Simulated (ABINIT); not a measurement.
**GaS (P6_3/mmc): G0W0 with and without spin-orbit coupling**

Aim: spinor G0W0 for GaS (P6_3/mmc) beside the scalar-relativistic result.

Main program and level: ABINIT 10.8.3; PBE and many-body steps on it, plane waves.

**Experimental background.**

- Gap 3.05 eV: direct gap; 77 K; bulk crystal (earlier work) (quoted in “Vapor-liquid-solid growth of highly-mismatched semiconductor nanowires with high-fidelity van der Waals layer stacking”, 2022, arxiv:2211.03366).

- Gap 2.58 eV: indirect gap from Tauc plot; optical absorption, Tauc plot; 300 K; bulk crystal (layered crystal grown by chemical vapour transport with I2) (“Photoelectric Properties of GaS1−xSex (0 ≤ x ≤ 1) Layered Crystals”, 2024, pmc:11054839).

- Gap 2.52 eV: optical gap from photocurrent edge; photoconductivity spectroscopy; bulk crystal (thick flake, 300-350 nm, on Au electrodes) (“Growth and Liquid-Phase Exfoliation of GaSe1−xSx Crystals”, 2022, pmc:9605154).

Report form: the programs' logs are mostly left out.

## 1. The structure

It takes space group P6_3/mmc (No. 194, hexagonal). Conventional cell: a = 3.585 Å, b = 3.585 Å, c = 15.500 Å, α = 90.00°, β = 90.00°, γ = 120.00°. Ga has 3 S at 2.34 Å and 1 Ga at 2.48 Å nearest. Nearest to S lie 3 Ga at 2.34 Å. Farther neighbours and most contacts between anions are not listed.

Structure file:

```cif
data_structure
_symmetry_space_group_name_H-M 'P 1'
_symmetry_Int_Tables_number 1
_cell_length_a 3.5850
_cell_length_b 3.5850
_cell_length_c 15.5000
_cell_angle_alpha 90.000
_cell_angle_beta 90.000
_cell_angle_gamma 120.000
_cell_volume 172.52
loop_
_atom_site_label
_atom_site_type_symbol
_atom_site_fract_x
_atom_site_fract_y
_atom_site_fract_z
_atom_site_occupancy
Ga1 Ga 0.33333 0.66667 0.17000 1
Ga2 Ga 0.66667 0.33333 0.67000 1
Ga3 Ga 0.33333 0.66667 0.33000 1
Ga4 Ga 0.66667 0.33333 0.83000 1
S5 S 0.33333 0.66667 0.60000 1
S6 S 0.66667 0.33333 0.10000 1
S7 S 0.33333 0.66667 0.90000 1
S8 S 0.66667 0.33333 0.40000 1
```

The cell and positions come from the Crystallography Open Database and are kept as given unless a step says otherwise.

## 2. Empty states on the mesh, 3×3×1 mesh, 146 bands

This step: ABINIT 10.8.3; DFT, PBE, plane waves, norm-conserving pseudopotentials.

The sums over transitions need many empty states on a uniform mesh; this step solves for them.

File run.abi:

```
acell 3*1.0 Angstrom
rprim 
  3.585000000019 -0.000000000004 0.000000000000
  -1.792500000006 3.104701072586 0.000000000000
  0.000000000000 0.000000000000 15.500000000000
ntypat 2
znucl 31 16
natom 8
typat 1 1 1 1 2 2 2 2
xred 
  0.333333333333 0.666666666667 0.170000000000
  0.666666666667 0.333333333333 0.670000000000
  0.333333333333 0.666666666667 0.330000000000
  0.666666666667 0.333333333333 0.830000000000
  0.333333333333 0.666666666667 0.600000000000
  0.666666666667 0.333333333333 0.100000000000
  0.333333333333 0.666666666667 0.900000000000
  0.666666666667 0.333333333333 0.400000000000
pp_dirpath "pseudos"
pseudos "Ga.upf, S.upf"
ecut 45
ngkpt 3 3 1
nshiftk 1
shiftk 0 0 0
kptopt 1
chksymbreak 0
iscf -2
irdden 1
istwfk *1
nband 146
nbdbuf 12
tolwfr 1e-09
nstep 60
prtvol 0
indata_prefix "in"
outdata_prefix "out"
tmpdata_prefix "tmp"
```

The run is started by

```
> OMP_NUM_THREADS=2 mpirun -n 3 abinit run.abi > log
```

It took 2.3 min on 3 MPI ranks of Intel Xeon 6975P-C (Granite Rapids), shared host; peak memory 0.44 GiB.

Numbers from this step:

```yaml
gap: 1.643 eV
k_of_the_valence_top: 0, 0, 0
k_of_the_conduction_bottom: 0, 0, 0
least_direct_gap: 1.643 eV
k_points_computed: 3
lowest_point_of_the_top_converged_band_above_the_valence_top: 28.63 eV
```

On this mesh the gap is 1.643 eV.

The density comes from a self-consistent run that is not shown.

## 3. Screening, 3×3×1 mesh, 134 bands, screening to 95.2 eV

The RPA dielectric matrix is built and inverted for each q.

This step: RPA screening on PBE, plane waves, norm-conserving pseudopotentials.

run.abi: that of step 2 with these lines changed.

```diff
@@ -26,10 +26,11 @@
 chksymbreak 0
-iscf -2
-irdden 1
 istwfk *1
-nband 146
-nbdbuf 12
-tolwfr 1e-09
-nstep 60
-prtvol 0
+occopt 1
+irdwfk 1
+optdriver 3
+nband 134
+ecuteps 3.5
+inclvkb 0
+awtr 1
+symchi 1
 indata_prefix "in"
```

The run is started by

```
> OMP_NUM_THREADS=1 mpirun -n 8 abinit run.abi > log
```

Run time: 26 s. Hardware: 8 MPI ranks; peak memory 2.9 GiB.

Numbers from this step:

```
ε∞ with local fields, on this mesh, along the program's q direction : 11.41
the same without local fields                                       : 13.19
plasma frequency                                                    : 29.38 eV
plane waves in the screening matrix                                 : 355
```

Local fields lower ε∞ by 14 %. On a Γ-centred mesh this coarse the value itself is usually too large, while a short band sum pulls it down.

## 4. Scalar-relativistic

The self-energy is evaluated for the states that the input lists, and the levels follow from it, in one-shot runs by the linearised quasiparticle equation.

This step: G0W0 on PBE, plane waves, norm-conserving pseudopotentials.

run.abi: that of step 3 with these lines changed.

```diff
@@ -29,8 +29,15 @@
 irdwfk 1
-optdriver 3
+optdriver 4
 nband 134
+gwcalctyp 0
+ecutsigx 45
+symsigma 1
+nkptgw 1
+kptgw 
+  0.0000000000 0.0000000000 0.0000000000
+bdgw 
+  52 56
 ecuteps 3.5
-inclvkb 0
-awtr 1
-symchi 1
+irdscr 1
+ppmodel 1
 indata_prefix "in"
```

It took 11 s on 8 MPI ranks; peak memory 2.4 GiB; 89 s of CPU time.

This step gave:

| Quantity | Value |
| --- | --- |
| G0W0 gap on the points computed | 2.746 eV |
| starting gap on the mesh | 1.643 eV |
| k of the valence top | 0, 0, 0 |
| k of the conduction bottom | 0, 0, 0 |
| Z at the valence top | 0.79 |
| Z at the conduction bottom | 0.805 |
| least direct G0W0 gap on the computed points | 2.746 eV |

The gap on the mesh goes from 1.64 eV to 2.75 eV, a correction of +1.10 eV.

## 5. Empty states on the mesh, 3×3×1 mesh, 294 bands

This step: DFT, PBE with spin-orbit coupling, plane waves, norm-conserving pseudopotentials.

run.abi: that of step 4 with these lines changed.

```diff
@@ -21,2 +21,3 @@
 ecut 45
+nspinor 2
 ngkpt 3 3 1
@@ -26,18 +27,10 @@
 chksymbreak 0
+iscf -2
+irdden 1
 istwfk *1
-occopt 1
-irdwfk 1
-optdriver 4
-nband 134
-gwcalctyp 0
-ecutsigx 45
-symsigma 1
-nkptgw 1
-kptgw 
-  0.0000000000 0.0000000000 0.0000000000
-bdgw 
-  52 56
-ecuteps 3.5
-irdscr 1
-ppmodel 1
+nband 294
+nbdbuf 26
+tolwfr 1e-09
+nstep 60
+prtvol 0
 indata_prefix "in"
```

The run is started by

```
> OMP_NUM_THREADS=2 mpirun -n 3 abinit run.abi > log
```

The job ended after 17 min (3 MPI ranks; peak memory 0.95 GiB; 75 min of CPU time).

Numbers from this step:

```yaml
gap: 1.642 eV
k_of_the_valence_top: 0, 0, 0
k_of_the_conduction_bottom: 0, 0, 0
least_direct_gap: 1.642 eV
k_points_computed: 3
lowest_point_of_the_top_converged_band_above_the_valence_top: 28.62 eV
```

On this mesh the gap is 1.642 eV.

The density comes from a self-consistent run that is not shown, made with spin-orbit coupling and fully relativistic files.

## 6. Screening, 3×3×1 mesh, 268 bands, screening to 95.2 eV

This step: RPA screening on PBE with spin-orbit coupling, plane waves, norm-conserving pseudopotentials.

run.abi: that of step 5 with these lines changed.

```diff
@@ -27,10 +27,11 @@
 chksymbreak 0
-iscf -2
-irdden 1
 istwfk *1
-nband 294
-nbdbuf 26
-tolwfr 1e-09
-nstep 60
-prtvol 0
+occopt 1
+irdwfk 1
+optdriver 3
+nband 268
+ecuteps 3.5
+inclvkb 0
+awtr 1
+symchi 1
 indata_prefix "in"
@@ -38 +39,2 @@
 tmpdata_prefix "tmp"
+gwmem 10
```

The run is started by

```
> OMP_NUM_THREADS=1 mpirun -n 8 abinit run.abi > log
```

It took 4.1 min on 8 MPI ranks; peak memory 2.6 GiB.

Numbers from this step:

| Quantity | Value |
| --- | --- |
| ε∞ with local fields, on this mesh, along the program's q direction | 11.42 |
| the same without local fields | 13.21 |
| plasma frequency | 29.38 eV |
| plane waves in the screening matrix | 355 |

## 7. With spin-orbit coupling

This step: G0W0 on PBE with spin-orbit coupling, plane waves, norm-conserving pseudopotentials.

run.abi: that of step 6 with these lines changed.

```diff
@@ -30,8 +30,15 @@
 irdwfk 1
-optdriver 3
+optdriver 4
 nband 268
+gwcalctyp 0
+ecutsigx 45
+symsigma 0
+nkptgw 1
+kptgw 
+  0.0000000000 0.0000000000 0.0000000000
+bdgw 
+  105 112
 ecuteps 3.5
-inclvkb 0
-awtr 1
-symchi 1
+irdscr 1
+ppmodel 1
 indata_prefix "in"
```

Run time: 70 s. Hardware: 8 MPI ranks; peak memory 2.6 GiB; 9.3 min of CPU time.

This step gave:

```yaml
g0w0_gap_on_the_points_computed: 2.746 eV
starting_gap_on_the_mesh: 1.642 eV
k_of_the_valence_top: 0, 0, 0
k_of_the_conduction_bottom: 0, 0, 0
z_at_the_valence_top: 0.79
z_at_the_conduction_bottom: 0.805
least_direct_g0w0_gap_on_the_computed_points: 2.746 eV
```

Against G0W0 in ABINIT (3×3×1 mesh, 134 bands, screening to 95.2 eV, Godby-Needs plasmon pole), the gap moves by +0.000 eV.

## 8. The runs together

Times are wall times on 8 MPI ranks of Intel Xeon 6975P-C (Granite Rapids), shared host, good to a factor of about two. A run's time includes the screening step that it read.

```
                     run   mesh  bands  screening cutoff (eV)  DFT gap (eV)  gap on the mesh (eV)  direct (eV)  ε∞ used     time
     scalar-relativistic  3×3×1    134                   95.2         1.643                 2.746        2.746    11.41     38 s
with spin-orbit coupling  3×3×1    268                   95.2         1.642                 2.746        2.746    11.42  5.3 min
```

## 9. Results

```json
{
 "scalar-relativistic": "2.746 eV",
 "with spin-orbit coupling": "2.746 eV",
 "known limits": "not at the basis limit; screening head approximate; no spin-orbit coupling in some runs; coarse k mesh"
}
```

What this shows: With spin-orbit coupling: no change against scalar-relativistic. Against experiment, by with spin-orbit coupling: the direct gap of 2.75 eV lies −0.30 eV from the measured 3.05 eV (direct, 77 K, quoted 2022); the gap of 2.75 eV lies +0.17 eV from the measured 2.58 eV (indirect, 300 K, 2024); the gap of 2.75 eV lies +0.23 eV from the measured 2.52 eV (optical, 2022). An exciton line or allowed optical edge lies below the quasiparticle gap by the binding energy; a forbidden edge can push the onset above it. These are gaps on the mesh, at modest bands and cutoff. The calculation has static nuclei and no excitons; a measured gap holds zero-point and thermal motion, which mostly lowers it. Bands and cutoff are finite, so the gap is not at the basis limit. The miss can reach some tenths of an eV and take either sign; the mesh is an error of its own. In the G0W0 runs levels were corrected at 1 k point alone, so a gap called «on the mesh» is the least over those, and an edge elsewhere would be missed. The 3×3×1 mesh is coarse for this cell, which bears on the long-range parts of exchange and screening. The long-wavelength limit of the screening leaves out the non-local commutator, which shifts ε∞.

[Paths, hosts, dates, memory and timing lines, banners, echoed tables and standing remarks are left out of the program output.]

[Logs are printed without paths, hosts, clocks, repeated set-up lines and the standing remarks that a program may print on its own settings, such as how far it seeks lower states.]

[Runs of the session that timed out or met a known fault of the program may be left out.]

[Hosts, paths, dates, database ids (printed as entryN), source tags and the programs' standing remarks are cut or masked in the printed files.]

[G0W0 gaps are taken among the corrected bands and points alone; a level outside them can change the order at an edge.]

[Where the unnamed code stands beside ABINIT at settings called matched, ABINIT's density can come from a denser mesh and the files from another edition; pairs whose starting gaps differed by over 0.03 eV were left out, so agreement reads better than it is.]
